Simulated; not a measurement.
# SiC (Moissanite 3C, F-43m): modes against uniaxial strain along [110], part 3 of 3

Wanted: the shifts of the zone-centre modes of SiC (Moissanite 3C, F-43m) with strain.

DFT PBE, scalar-relativistic, plane waves, PAW; PAW set soft_1.

So far, highest optical mode at the zone centre (no LO-TO term) (cm⁻¹): step 4 (modes at rest) 775; step 6 (strain 4 %) 777.

## (7) A member of the series: uniaxial strain of -4 % along [110] (continued)

The steps of the relaxation:

```csv
step,energy less that of the first step (eV),largest force component (eV/Å),pressure (GPa),volume (Å³)
1,0.0000,0.1051,7.43,20.34
2,-0.0004,0.0730,6.96,20.37
3,-0.0005,0.0155,6.63,20.40
4,-0.0005,0.0004,6.70,20.39
5,-0.0005,0.0000,6.69,20.39
6*,-0.0006,0.0000,6.70,20.39
7,-0.0006,0.0000,6.69,20.39
8*,-0.0006,0.0000,6.69,20.39
```

Relaxation steps marked * repeat the geometry before them on a plane-wave basis chosen anew for their cell, so energy and pressure can jump there.

The run keeps the 4 symmetry operations that it works with, so distortions that break them were not tested.

```csv
"conventional cell, symmetrised",before,after,change
a (Å),2.973,2.973,-0.0 %
b (Å),3.091,3.090,-0.1 %
c (Å),4.425,4.440,+0.3 %
volume (Å³/atom),10.17,10.20,+0.3 %
```

Final coordinates:

```cif
data_structure
_symmetry_space_group_name_H-M 'P 1'
_symmetry_Int_Tables_number 1
_cell_length_a 3.0861
_cell_length_b 3.0861
_cell_length_c 2.9730
_cell_angle_alpha 61.205
_cell_angle_beta 61.205
_cell_angle_gamma 60.076
_cell_volume 20.39
loop_
_atom_site_label
_atom_site_type_symbol
_atom_site_fract_x
_atom_site_fract_y
_atom_site_fract_z
_atom_site_occupancy
C1 C 0.74804 0.74804 0.75196 1
Si2 Si 0.00196 0.00196 0.99804 1
```

Numbers from this step:

```yaml
pressure: 6.690 GPa
gap_on_the_k_mesh: 0.9285 eV
volume_per_atom: 10.20 Å³
```

The largest force component left is 0.0031 meV/Å.

## (8) Modes of this member: uniaxial strain of -4 % along [110]

The zone-centre modes follow for uniaxial strain of -4 % along [110].

File input.yaml:

```yaml
crystal:
  lattice:
    - [-0.0412336211, 2.1434957416, 2.2198936479]
    - [2.1434957416, -0.0412336211, 2.2198936479]
    - [2.1022621204, 2.1022621204, 0.0]
  atoms:
    - { symbol: C, position: [0.748037885, 0.748037885, 0.751962115] }
    - { symbol: Si, position: [0.001962115, 0.001962115, -0.001962115] }
kpoints:
  mp_grid: { grid: [12, 12, 12] }
hamiltonian:
  xc: pbe
  pseudopotentials: { kind: paw, paw: { folder: soft_1 } }
scf:
  occupations: { method: fixed }
output:
  eigenvalues: true
phonons:
  method: dfpt
```

On the command line:

```sh
$ dft run input.yaml --threads 4 --pin off --max-ram 10240MiB --backend cpu --events-out ev --progress --plain --runs-dir out
```

Numbers of over 12 decimals in the logs are rounded to 6 here.

The log of the run:

```text
[...]
Crystal: 2 atoms, lattice volume = 20.391 Å³
Basis set: ecut = 420 eV, 395 PW (Γ), exchange–correlation on 48×48×48 points (8 copies of the dense FFT grid, shifted against one another)
Bands: 8, of which v1, the nominal top of the filled ones, is band 4 counted from 1 (3 counted from 0)
Symmetry: 4 space group operations
k-points: 476 of 1728 (irreducible under 2 space group operations, time reversal used)
[...]
SCF converged after 9 iterations
Free energy (F): -887.111752 eV
[...]
Internal energy: -887.111752 eV  (E = F + TS)
E sigma→0 (E₀):  -887.111752 eV
Fermi energy:    9.984753 eV
[...]
--- Band table (eV; the first three rows and the last of 476) ---
[...]
ASR residual: 2.190e-5 → 0.000e0 eV/Å²; symmetrization residual: 6.178e-7 eV/Å²
  ASR residual per site (eV/Å²): 2.19e-5 9.59e-6
  Γ frequencies (cm⁻¹): 0.00 0.00 0.00 777.47 805.32 813.68
[...]
```

It took 6.9 s on 4 threads of Arm Neoverse V2, shared host; peak memory 0.48 GiB; 25 s of CPU time.

Numbers from this step:

| Quantity | Value |
| --- | --- |
| sum-rule residual before enforcement | 2.19e-5 eV/Å² |
| highest optical mode at the zone centre (no LO-TO term) | 813.7 cm⁻¹ |
| lowest optical zone-centre mode | 777.5 cm⁻¹ |

Without the LO-TO term. Patterns of degenerate modes are one choice out of their space. The modes at Γ (shares of kinetic energy by element, %):

```csv
mode,frequency (cm⁻¹),symmetry,C %,Si %
1,0.0,acoustic,30,70
2,0.0,acoustic,30,70
3,0.0,acoustic,30,70
4,777.5,B2,70,30
5,805.3,A1,70,30
6,813.7,B1,70,30
```

Without the LO-TO term the lowest optical mode is real, 777 cm⁻¹, and the highest lies at 813.7 cm⁻¹.

For the highest optical mode at the zone centre (no LO-TO term), step 4 gave 775 cm⁻¹; this run, with strain -4 %, gives 814 cm⁻¹ (+5 %).

## (9) The series together

The members are set side by side, also those not shown above.

Stress is positive in compression; energies are extrapolated to zero smearing, and E0 is that at rest; the edges not held and the atoms are relaxed in each cell. State of the crystal along the series:

```csv
strain (%),stress along the axis (GPa),free strain along [-110] (%),free strain along [001] (%),E - E0 (meV/atom),gap on mesh (eV)
-4,20.07,-0.2341,1.372,25.6,0.9285
-3,14.66,-0.1755,1.034,14.12,1.051
-2,9.518,-0.1167,0.6931,6.154,1.166
-1,4.636,-0.05804,0.3476,1.507,1.273
0,-1.62e-4,0,0,0,1.373
1,-4.393,0.05639,-0.352,1.447,1.285
2,-8.547,0.1137,-0.7107,5.678,1.191
3,-12.47,0.1701,-1.073,12.52,1.094
4,-16.17,0.2267,-1.439,21.82,0.9924
```

Without the LO-TO term; optical modes are counted from below at rest and tracked from member to member by their patterns, and modes that stay within 0.3 cm⁻¹ of each other stand once; labels, where given, are those at rest; the edges not held and the atoms are relaxed in each cell. Optical modes along the series:

```csv
strain (%),"optical mode 1 T2, moving along [110] (cm⁻¹)","optical mode 2 T2, moving along [001] (cm⁻¹)","optical mode 3 T2, moving along [-110] (cm⁻¹)"
-4,813.7,805.3,777.5
-3,805.3,797.4,776.4
-2,796,789.7,775.6
-1,785.9,782.2,775.1
0,774.9,774.9,774.9
1,763.1,767.9,775
2,750.6,761.2,775.4
3,737.2,754.8,776.1
4,723.2,748.7,777.1
```

Value and slope at zero strain of a cubic (a lower polynomial where under five rows exist) through the rows within 2 % of rest. Slopes at rest:

```csv
mode,frequency (cm⁻¹),shift per percent of strain (cm⁻¹),shift per GPa of compressive stress (cm⁻¹)
"optical mode 1 T2, moving along [110]",774.9,-11.4,2.53
"optical mode 2 T2, moving along [001]",774.9,-7.12,1.58
"optical mode 3 T2, moving along [-110]",774.9,-0.05,0.01
```

## (10) What came out

```json
{
 "members": "9",
 "highest optical mode at the zone centre (no LO-TO term), at rest": "774.9 cm⁻¹",
 "Young’s modulus along [110]": "451 GPa",
 "optical mode 1 T2, moving along [110], shift per percent": "-11.40 cm⁻¹",
 "optical mode 2 T2, moving along [001], shift per percent": "-7.12 cm⁻¹",
 "optical mode 3 T2, moving along [-110], shift per percent": "-0.05 cm⁻¹"
}
```

What this shows: The stress changes by 4.51 GPa for each percent, a Young’s modulus of 451 GPa along [110]. For each percent the free edges respond with 0.06 % along [-110] and -0.35 % along [001]. The strain lowers the symmetry: the level at 774.9 cm⁻¹ splits, into 813.7, 805.3 and 777.5 cm⁻¹ at -4 %. Within 2 % of rest optical mode 3 T2, moving along [-110] bends away from a straight line, so a single slope holds only near rest. The fastest shift in the table of slopes is -11.4 cm⁻¹ for each percent (optical mode 1 T2, moving along [110]), or 2.5 cm⁻¹ for each GPa of compressive stress. For small strain, the measured shift of a line that Raman or infrared light can see, divided by its slope, estimates the stress, if the state of stress is of this kind. For infrared-active modes these slopes hold for the transverse lines; longitudinal ones carry the field and shift otherwise. These are harmonic frequencies at zero temperature: anharmonic shifts, linewidths and thermal expansion are left out. Only the zone centre was solved, so an instability at another wavevector cannot show here.

[Logs are printed without paths, hosts, clocks, repeated set-up lines and the standing remarks that a program may print on its own settings, such as how far it seeks lower states.]

[Hosts, paths, dates, database ids (printed as entryN), source tags and the programs' standing remarks are cut or masked in the printed files.]
